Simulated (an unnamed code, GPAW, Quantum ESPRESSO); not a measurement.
# Angle-resolved view of monolayer AlClO, part 3 of 8

Aim: the bands that angle-resolved photoemission would see on monolayer AlClO, and the vacuum level.

unnamed code, Quantum ESPRESSO 7.5 and GPAW 26.7.0; DFT, LDA, plane-wave PAW, default files, scalar-relativistic (the session's first sound run).

So far, gap on the k-mesh (eV): step 2 (the crystal that the slab is cut from) 3.29.

## 4. Bands by layer (continued)

Peaks of A(k,E) at the labelled points: for each region the eleven nearest the zero at most, each over 6 % of that point's highest, and the highest may be left out; weight and spread sum the levels within three half widths or 0.3 eV, so near peaks share levels. Peaks of the spectral function, the first 40 of 79 rows:

| point | weight on | E (eV) | A (1/eV) | weight near the peak | rms spread of levels (eV) |
| --- | --- | --- | --- | --- | --- |
| X | total | -4.25 | 4.79 | 4 | 0.205 |
| X | total | -2.31 | 4.368 | 2 | 0 |
| X | total | -1.13 | 4.388 | 2 | 0 |
| X | total | 0.01 | 4.332 | 2 | 0 |
| X | total | 6.89 | 4.249 | 2 | 0 |
| X | top | -2.31 | 0.902 | 0.409 | 0 |
| X | top | -1.13 | 1.335 | 0.607 | 0 |
| X | top | 0.01 | 2.077 | 0.969 | 0 |
| X | top | 6.89 | 1.332 | 0.627 | 0 |
| X | middle | -4.25 | 4.248 | 2.626 | 0.183 |
| X | middle | -2.31 | 2.353 | 1.085 | 0 |
| X | middle | -1.13 | 1.449 | 0.662 | 0 |
| X | middle | 6.89 | 1.082 | 0.509 | 0 |
| Γ | total | -4.17 | 2.209 | 1 | 0 |
| Γ | total | -2.99 | 2.48 | 1 | 0 |
| Γ | total | -2.51 | 2.774 | 2 | 0.167 |
| Γ | total | -2.21 | 2.686 | 2 | 0.167 |
| Γ | total | -0.97 | 4.789 | 2 | 0.014 |
| Γ | total | -0.45 | 5.749 | 4 | 0.121 |
| Γ | total | -0.27 | 5.756 | 4 | 0.121 |
| Γ | total | 6.09 | 2.278 | 1 | 0 |
| Γ | total | 6.87 | 2.529 | 2 | 0.227 |
| Γ | total | 7.31 | 2.702 | 1 | 0 |
| Γ | total | 7.79 | 2.952 | 2 | 0.147 |
| Γ | top | -2.99 | 0.583 | 0.245 | 0 |
| Γ | top | -2.53 | 0.538 | 0.272 | 0.143 |
| Γ | top | -0.95 | 1.055 | 0.861 | 0.233 |
| Γ | top | -0.45 | 2.481 | 1.787 | 0.122 |
| Γ | top | -0.25 | 2.493 | 1.787 | 0.122 |
| Γ | top | 6.09 | 0.702 | 0.309 | 0 |
| Γ | top | 6.87 | 0.747 | 0.6 | 0.227 |
| Γ | top | 7.31 | 0.806 | 0.305 | 0 |
| Γ | top | 7.79 | 0.729 | 0.576 | 0.142 |
| Γ | top | 8.07 | 0.966 | 0.576 | 0.142 |
| Γ | top | 8.69 | 1.135 | 0.538 | 0.041 |
| Γ | middle | -4.17 | 2.059 | 0.952 | 0 |
| Γ | middle | -2.99 | 1.098 | 0.421 | 0 |
| Γ | middle | -2.51 | 1.467 | 1.313 | 0.162 |
| Γ | middle | -2.19 | 2.007 | 1.313 | 0.162 |
| Γ | middle | -0.99 | 2.54 | 1.165 | 0.013 |

The DOS has structure finer than the step of the table below, so its rows give means over 1 eV, whole bins alone (the curve runs from -21.0 to 9.07 eV). Peaks (eV: height): total -3.3: 5.30, -1.9: 6.57, -0.9: 9.21, 8.1: 5.25; Cl 3p -3.3: 2.03, -1.8: 3.09, -0.9: 6.42, -0.2: 4.21; O 2p -6.4: 2.05, -3.3: 2.41, -1.9: 3.12, -0.9: 2.45; Al 3p -13.7: 0.621, -3.3: 0.563, 8.5: 1.42, 8.9: 1.36; Al 3s 7.0: 0.881, 7.6: 1.07, 8.1: 0.648, 8.7: 0.716.

Table of DOS by E, zero at the valence-band maximum; means over each step; values in states/eV/cell:

| E (eV) | total | Cl 3p | O 2p | Al 3p | Al 3s | Cl 3s | O 2s |
| --- | --- | --- | --- | --- | --- | --- | --- |
| -20 | 2.2e-4 | 0 | 0 | 2.7e-5 | 6.1e-5 | 0 | 1.3e-4 |
| -19 | 0.685 | 0.00198 | 0.00552 | 0.144 | 0.124 | 0.00367 | 0.403 |
| -18 | 1.41 | 0.00198 | 0.0141 | 0.326 | 0.0963 | 0.00263 | 0.962 |
| -17 | 1.67 | 5.5e-4 | 0.00921 | 0.272 | 0.0249 | 9.8e-4 | 1.36 |
| -16 | 0.236 | 1.7e-5 | 4.3e-4 | 0.0145 | 9.7e-4 | 6.0e-5 | 0.219 |
| -15 | 0 | 0 | 0 | 0 | 0 | 0 | 0 |
| -14 | 1.91 | 0.0136 | 0.00883 | 0.271 | 0.0867 | 1.51 | 0.0218 |
| -13 | 2.09 | 0.0155 | 0.00448 | 0.212 | 0.0249 | 1.80 | 0.0267 |
| -12 | 0 | 0 | 0 | 0 | 0 | 0 | 0 |
| -11 | 0 | 0 | 0 | 0 | 0 | 0 | 0 |
| -10 | 0 | 0 | 0 | 0 | 0 | 0 | 0 |
| -9 | 0 | 0 | 0 | 0 | 0 | 0 | 0 |
| -8 | 0.00326 | 1.6e-4 | 0.00230 | 9.5e-5 | 7.0e-4 | 0 | 0 |
| -7 | 0.979 | 0.0417 | 0.697 | 0.0430 | 0.174 | 0.00727 | 0.0118 |
| -6 | 1.75 | 0.0880 | 1.24 | 0.136 | 0.195 | 0.0357 | 0.0491 |
| -5 | 2.29 | 0.486 | 1.23 | 0.283 | 0.130 | 0.0902 | 0.0458 |
| -4 | 2.93 | 0.792 | 1.54 | 0.352 | 0.116 | 0.0346 | 0.0580 |
| -3 | 2.81 | 1.07 | 1.31 | 0.251 | 0.0661 | 0.0363 | 0.0408 |
| -2 | 5.09 | 2.47 | 2.21 | 0.249 | 0.0304 | 0.0380 | 0.0251 |
| -1 | 6.36 | 4.16 | 1.98 | 0.108 | 0.0143 | 0.0177 | 0.0124 |
| 0 | 1.80 | 1.62 | 0.126 | 0.0289 | 9.2e-4 | 0.00107 | 2.9e-4 |
| 1 | 0 | 0 | 0 | 0 | 0 | 0 | 0 |
| 2 | 0 | 0 | 0 | 0 | 0 | 0 | 0 |
| 3 | 0 | 0 | 0 | 0 | 0 | 0 | 0 |
| 4 | 0 | 0 | 0 | 0 | 0 | 0 | 0 |
| 5 | 0 | 0 | 0 | 0 | 0 | 0 | 0 |
| 6 | 0.0916 | 0.00943 | 7.4e-4 | 0.00848 | 0.0411 | 0.00825 | 0.0113 |
| 7 | 1.80 | 0.213 | 0.0788 | 0.237 | 0.623 | 0.0413 | 0.0698 |
| 8 | 4.28 | 0.274 | 0.124 | 1.08 | 0.652 | 0.0972 | 0.233 |

This run's widths, added to any smearing of the DOS itself: Gaussian 0.1 eV, Lorentzian 0.2 eV plus 0.05 an eV of depth. Intensity against binding energy, zero at the valence-band maximum; values in % of the maximum within 13 eV:

| binding energy (eV) | 21.2 eV | 150 eV | 900 eV | 1486.7 eV | 9251.7 eV |
| --- | --- | --- | --- | --- | --- |
| -1 | 2.19 | 2.33 | 2.41 | 2.21 | 0.552 |
| 0 | 25.3 | 23.6 | 28.0 | 24.7 | 3.55 |
| 1 | 94.4 | 95.4 | 92.9 | 80.9 | 12.3 |
| 2 | 66.3 | 72.9 | 60.0 | 52.5 | 10.1 |
| 3 | 27.0 | 32.1 | 26.4 | 24.2 | 6.99 |
| 4 | 29.0 | 36.7 | 27.2 | 25.2 | 8.31 |
| 5 | 22.4 | 30.6 | 23.9 | 24.0 | 11.8 |
| 6 | 13.8 | 20.6 | 13.3 | 13.7 | 7.50 |
| 7 | 8.09 | 12.0 | 7.77 | 8.18 | 4.73 |
| 8 | 1.49 | 2.47 | 2.49 | 2.88 | 2.02 |
| 9 | 0.660 | 1.46 | 2.27 | 2.85 | 2.30 |
| 10 | 0.407 | 1.43 | 3.01 | 3.97 | 3.49 |
| 11 | 0.284 | 1.99 | 5.21 | 7.09 | 6.61 |
| 12 | - | 4.49 | 13.6 | 19.0 | 18.5 |
| 13 | - | 23.1 | 75.5 | 107 | 107 |
| 14 | - | 20.1 | 64.4 | 90.9 | 90.0 |
| 15 | - | 6.09 | 16.1 | 21.4 | 18.6 |
| 16 | - | 10.4 | 21.4 | 25.2 | 15.0 |
| 17 | - | 25.6 | 49.2 | 55.8 | 28.1 |
| 18 | - | 21.6 | 41.3 | 46.8 | 23.5 |
| 19 | - | 11.5 | 22.2 | 25.4 | 13.1 |
| 20 | - | 3.57 | 7.01 | 8.09 | 4.41 |
| 21 | - | 1.60 | 3.17 | 3.70 | 2.13 |

Maxima picked by a test of local sharpness, so broad peaks and shoulders can be missing; peaks within 0.45 eV of a curve's cut are left out. Valence peaks, by row:

| photon energy (eV) | binding energy (eV) | height (% of the maximum within 13 eV) | main shell | its share (%) |
| --- | --- | --- | --- | --- |
| 21.2 | 6.351 | 15.14 | O 2p | 85.1 |
| 21.2 | 3.351 | 35.29 | Cl 3p | 55.28 |
| 21.2 | 1.901 | 68.26 | Cl 3p | 62.58 |
| 21.2 | 0.9011 | 100 | Cl 3p | 79.14 |
| 150 | 17.3 | 27.21 | O 2s | 93.88 |
| 150 | 13.45 | 29.99 | Cl 3s | 89.57 |
| 150 | 6.351 | 22.6 | O 2p | 77.79 |
| 150 | 4.951 | 30.8 | O 2p | 61.39 |
| 150 | 3.901 | 37.41 | O 2p | 57.99 |
| 150 | 3.351 | 41.99 | O 2p | 50.93 |
| 150 | 1.901 | 74.9 | Cl 3p | 50.67 |
| 150 | 0.9011 | 100 | Cl 3p | 70.3 |
| 900 | 17.3 | 52.1 | O 2s | 94.07 |
| 900 | 13.45 | 98.07 | Cl 3s | 94.96 |
| 900 | 6.351 | 14.27 | O 2p | 26.76 |
| 900 | 4.351 | 26.88 | Cl 3p | 51.98 |
| 900 | 3.351 | 33.61 | Cl 3p | 66.79 |
| 900 | 1.901 | 61.06 | Cl 3p | 80.5 |
| 900 | 0.9011 | 100 | Cl 3p | 91.05 |
| 1487 | 17.3 | 59.01 | O 2s | 93.32 |
| 1487 | 13.45 | 139 | Cl 3s | 96.1 |
| 1487 | 6.351 | 14.84 | Al 3s | 30.43 |
| 1487 | 4.951 | 24.14 | Cl 3p | 36.06 |
| 1487 | 4.401 | 25.67 | Cl 3p | 47.31 |
| 1487 | 3.351 | 30.49 | Cl 3p | 64.65 |
| 1487 | 1.901 | 53.17 | Cl 3p | 81.18 |
| 1487 | 0.9011 | 87.28 | Cl 3p | 91.62 |
| 9252 | 17.3 | 29.39 | O 2s | 88.61 |
| 9252 | 13.45 | 139 | Cl 3s | 98.09 |
| 9252 | 6.401 | 8.437 | Al 3s | 42.08 |
| 9252 | 5.051 | 11.93 | Cl 3s | 59.22 |
| 9252 | 3.351 | 8.214 | Cl 3s | 34.37 |
| 9252 | 2.301 | 10.81 | Cl 3p | 42.99 |
| 9252 | 0.9011 | 13.15 | Cl 3p | 76.9 |

From the valence-band maximum. Planar mean, electrostatic potential against z:

| z (Å) | planar mean, electrostatic potential (eV) |
| --- | --- |
| 0 | 7.94 |
| 1 | 7.94 |
| 2 | 7.94 |
| 3 | 7.94 |
| 4 | 7.94 |
| 5 | 7.93 |
| 6 | 7.51 |
| 7 | -1.25 |
| 8 | 0.778 |
| 9 | -4.51 |
| 10 | -7.69 |
| 11 | -1.06 |
| 12 | -2.53 |
| 13 | 4.27 |
| 14 | 7.84 |
| 15 | 7.94 |
| 16 | 7.94 |
| 17 | 7.94 |
| 18 | 7.94 |
| 19 | 7.94 |

Shapes are the site's partial DOS without matrix elements, which overweights lines from ligand s bands. Table of intensity by emission energy less the core level's binding energy, zero at the valence-band maximum; read off at these points; 7 of 14 lines; values in % of the unpolarised maximum:

| emission energy less the core level's binding energy (eV) | Cl K-beta | Cl K-beta, E along x | Cl K-beta, E along y | Cl K-beta, E along z | Cl L2,3 | Al K-beta | Al K-beta, E along x |
| --- | --- | --- | --- | --- | --- | --- | --- |
| -21.0 | 0.120 | 0.122 | 0.103 | 0.136 | 0.452 | 6.63 | 6.19 |
| -20.0 | 0.143 | 0.141 | 0.115 | 0.173 | 0.628 | 15.4 | 13.9 |
| -19.0 | 0.180 | 0.173 | 0.129 | 0.237 | 0.952 | 42.2 | 39.0 |
| -18.0 | 0.205 | 0.204 | 0.147 | 0.265 | 1.35 | 70.8 | 71.0 |
| -17.0 | 0.217 | 0.223 | 0.166 | 0.264 | 2.11 | 61.5 | 60.7 |
| -16.0 | 0.247 | 0.257 | 0.188 | 0.296 | 4.16 | 27.4 | 25.6 |
| -15.0 | 0.331 | 0.345 | 0.220 | 0.428 | 13.1 | 22.8 | 20.1 |
| -14.0 | 0.561 | 0.592 | 0.270 | 0.822 | 70.1 | 57.9 | 53.2 |
| -13.0 | 0.637 | 0.683 | 0.320 | 0.907 | 80.2 | 53.6 | 76.9 |
| -12.0 | 0.517 | 0.558 | 0.361 | 0.633 | 15.4 | 15.8 | 23.1 |
| -11.0 | 0.570 | 0.628 | 0.434 | 0.647 | 4.50 | 6.83 | 8.51 |
| -10.0 | 0.721 | 0.814 | 0.543 | 0.807 | 2.19 | 4.73 | 5.25 |
| -9.0 | 0.996 | 1.16 | 0.709 | 1.12 | 1.33 | 4.61 | 4.51 |
| -8.0 | 1.60 | 2.02 | 1.00 | 1.78 | 0.962 | 7.10 | 5.53 |
| -7.0 | 3.26 | 4.22 | 1.61 | 3.94 | 1.33 | 21.0 | 11.7 |
| -6.0 | 6.65 | 7.71 | 2.56 | 9.67 | 2.73 | 45.9 | 34.4 |
| -5.0 | 15.7 | 22.6 | 4.99 | 19.5 | 4.86 | 82.0 | 92.0 |
| -4.0 | 26.0 | 42.6 | 11.0 | 24.3 | 2.59 | 99.9 | 116 |
| -3.0 | 38.7 | 51.5 | 21.8 | 42.8 | 2.43 | 81.5 | 79.4 |
| -2.0 | 69.0 | 52.2 | 61.9 | 92.9 | 2.42 | 72.0 | 50.1 |
| -1.4 | 87.5 | 60.7 | 97.3 | 104 | 1.37 | 48.6 | 40.8 |
| -1.0 | 99.0 | 72.3 | 129 | 95.6 | 1.29 | 38.8 | 40.7 |
| -0.8 | 99.3 | 73.4 | 142 | 82.9 | 1.16 | 34.2 | 39.6 |
| -0.6 | 94.0 | 70.1 | 145 | 66.7 | 0.936 | 29.2 | 37.2 |
| 0.0 | 53.6 | 42.7 | 93.0 | 25.0 | 0.319 | 14.6 | 22.5 |
| 1.0 | 10.0 | 8.21 | 15.6 | 6.25 | 0.155 | 3.67 | 4.29 |

Sums over each group's atoms; left-over states aren't shared out by site. Site centres, by row:

| group | element | shell | occupied states | centre of occupied part (eV) | centre up to the window's top (eV) |
| --- | --- | --- | --- | --- | --- |
| layer 1 | Cl | 3s | 1.788 | -12.78 | -11.61 |
| layer 1 | Cl | 3p | 5.379 | -1.806 | -1.258 |
| layer 2 | Al | 3s | 0.5426 | -9.081 | 0.9031 |
| layer 2 | Al | 3p | 1.346 | -9.423 | -1.823 |
| layer 2 | O | 2s | 1.617 | -16.47 | -13.63 |
| layer 2 | O | 2p | 5.191 | -3.447 | -3.134 |
| layer 3 | O | 2s | 1.617 | -16.47 | -13.63 |
| layer 3 | O | 2p | 5.191 | -3.447 | -3.134 |
| layer 3 | Al | 3s | 0.5426 | -9.081 | 0.9031 |
| layer 3 | Al | 3p | 1.346 | -9.423 | -1.823 |
| other layers | Cl | 3s | 1.788 | -12.78 | -11.61 |
| other layers | Cl | 3p | 5.379 | -1.806 | -1.258 |

Shapes are the site's partial DOS without matrix elements, which overweights lines from ligand s bands. Emission peaks, by row:

| line | energy (eV) | height (%) |
| --- | --- | --- |
| Cl K-beta | -0.9011 | 100 |
| Cl K-beta, E along x | -2.401 | 53.74 |
| Cl K-beta, E along x | -0.8511 | 73.69 |
| Cl K-beta, E along y | -0.6511 | 145.8 |
| Cl K-beta, E along z | -1.401 | 104.6 |
| Cl L2,3 | -13.45 | 100 |
| Al K-beta | -17.65 | 74.04 |
| Al K-beta | -13.55 | 69.08 |
| Al K-beta | -4.001 | 100 |
| Al K-beta | -2.451 | 79.66 |
| Al K-beta, E along x | -17.65 | 74.8 |
| Al K-beta, E along x | -13.3 | 83.95 |
| Al K-beta, E along x | -3.951 | 115.9 |
| Al K-beta, E along y | -17.55 | 118.2 |
| Al K-beta, E along y | -6.101 | 68.18 |
| Al K-beta, E along y | -3.751 | 86.88 |
| Al K-beta, E along y | -2.151 | 89.93 |
| Al K-beta, E along z | -18.55 | 37.1 |
| Al K-beta, E along z | -13.7 | 124.3 |
| Al K-beta, E along z | -4.501 | 106.7 |
| Al K-beta, E along z | -2.451 | 94.28 |
| Al L2,3 | -18.6 | 42.26 |
| Al L2,3 | -13.7 | 31.2 |
| Al L2,3 | -6.451 | 100 |
| Al L2,3 | -4.651 | 67.97 |
| Al L2,3 | -1.001 | 8.282 |
| O K | -6.151 | 50.09 |
| O K | -3.851 | 65.72 |
| O K | -1.701 | 100 |
| O K, E along x | -4.001 | 70.52 |
| O K, E along x | -1.801 | 123.7 |
| O K, E along y | -6.301 | 96.15 |
| O K, E along y | -1.951 | 103.8 |
| O K, E along z | -3.851 | 81.36 |
| O K, E along z | -1.051 | 132.2 |

The spectra weight each projected shell by its atomic cross section (Dirac–Hartree–Slater) and angular factor, for linear light with the analyser at 0° from the polarisation. Broadening, on top of any smearing of the DOS itself: a Gaussian of 0.1 eV and a Lorentzian of 0.2 eV plus 0.05 times the binding energy (full widths), Fermi edge at 300 K. Each atom is damped by exp[−depth/(λ cos θ)], θ = 30° from the normal, λ from the universal curve. Curves are cut 10 eV under the photon energy, above any shell that the free atom's threshold puts out of reach, or at the lower edge of the window: 11.2 eV at 21.2 eV, 21.1 eV at 150 eV, 21.1 eV at 900 eV, 21.1 eV at 1486.7 eV and 21.1 eV at 9251.7 eV. Dipole terms alone, which is rough above 3 keV; no background, satellites or final-state effects.

Share of each shell in the spectrum's area (%), by photon energy:

| shell | 21.2 eV | 150 eV | 900 eV | 1486.7 eV | 9251.7 eV |
| --- | --- | --- | --- | --- | --- |
| Cl 3s | 0.0 | 11.8 | 30.8 | 39.8 | 68.4 |
| Cl 3p | 61.9 | 34.6 | 33.8 | 26.7 | 5.7 |
| Al 3s | 0.2 | 1.2 | 2.8 | 3.3 | 4.3 |
| Al 3p | 0.1 | 1.7 | 0.9 | 0.6 | 0.1 |
| O 2s | 0.0 | 18.3 | 26.4 | 26.7 | 21.2 |
| O 2p | 37.7 | 32.5 | 5.3 | 2.9 | 0.3 |

Regions along c: top from 11.2 to 16.3 Å, middle from 8.7 to 10.9 Å.

States with weight above 0.08 nearest the zero at X of the zone, within the window kept, -4.9 to 9.0 eV (levels that the program groups as degenerate share a row):

| E (eV) | weight, total | weight, top | weight, middle |
| --- | --- | --- | --- |
| -4.66 | 2.00 | 0.60 | 0.72 |
| -4.25 | 2.00 | 0.01 | 1.91 |
| -2.31 | 2.00 | 0.41 | 1.08 |
| -1.12 | 2.00 | 0.61 | 0.66 |
| 0.00 | 2.00 | 0.97 | 0.03 |
| 6.89 | 2.00 | 0.63 | 0.51 |

States with weight above 0.08 nearest the zero at Γ of the zone, within the window kept, -4.9 to 9.0 eV (levels that the program groups as degenerate share a row):

| E (eV) | weight, total | weight, top | weight, middle |
| --- | --- | --- | --- |
| -4.17 | 1.00 | 0.01 | 0.95 |
| -2.99 | 1.00 | 0.24 | 0.42 |
| -2.52 | 1.00 | 0.21 | 0.49 |
| -2.19 | 1.00 | 0.07 | 0.82 |
| -0.99 | 1.00 | 0.07 | 0.83 |
| -0.96 | 1.00 | 0.31 | 0.33 |
| -0.50 | 1.00 | 0.48 | 0.03 |
| -0.44 | 1.00 | 0.42 | 0.14 |
| -0.24 | 1.00 | 0.41 | 0.16 |
| -0.22 | 1.00 | 0.47 | 0.03 |

States with weight above 0.08 nearest the zero at Y of the zone, within the window kept, -4.9 to 9.0 eV (levels that the program groups as degenerate share a row):

| E (eV) | weight, total | weight, top | weight, middle |
| --- | --- | --- | --- |
| -3.32 | 2.00 | 0.40 | 1.07 |
| -2.73 | 2.00 | 0.01 | 1.93 |
| -2.13 | 2.00 | 0.78 | 0.34 |
| -1.00 | 2.00 | 0.56 | 0.80 |
| -0.20 | 2.00 | 0.95 | 0.04 |
| 7.90 | 2.00 | 0.69 | 0.42 |
| 8.15 | 2.00 | 0.58 | 0.67 |

States with weight above 0.08 nearest the zero at S of the zone, within the window kept, -4.9 to 9.0 eV (levels that the program groups as degenerate share a row):

| E (eV) | weight, total | weight, top | weight, middle |
| --- | --- | --- | --- |
| -4.01 | 2.00 | 0.84 | 0.24 |
| -3.70 | 2.00 | 0.25 | 1.29 |
| -1.84 | 2.00 | 0.45 | 1.02 |
| -1.14 | 2.00 | 0.70 | 0.47 |
| -0.90 | 2.00 | 0.57 | 0.83 |
| 7.27 | 2.00 | 0.63 | 0.46 |
| 7.43 | 2.00 | 0.82 | 0.25 |

The largest force component on a free atom is 0.107 eV/Å. The relaxation held a dispersion term that this run leaves out, so the two needn't agree; the term doesn't enter the levels.

The run (unnamed code, SCF, states at listed k-points, fields at the nuclei and DOS, LDA, AlClO, 6 atoms, k-mesh 8×8×1, cutoff 420 eV) took 3.9 s on 4 threads of AMD EPYC 9R14 (Zen 4), shared host.

(Part 3 of 8 ends here.)

[Hosts, paths, dates, database ids (printed as entryN), source tags and the programs' standing remarks are cut or masked in the printed files.]

[Maps of the electrostatic potential energy from the unnamed code leave out the sawtooth potential of an applied field or a dipole correction, so their vacuum need not be flat; work functions include it.]
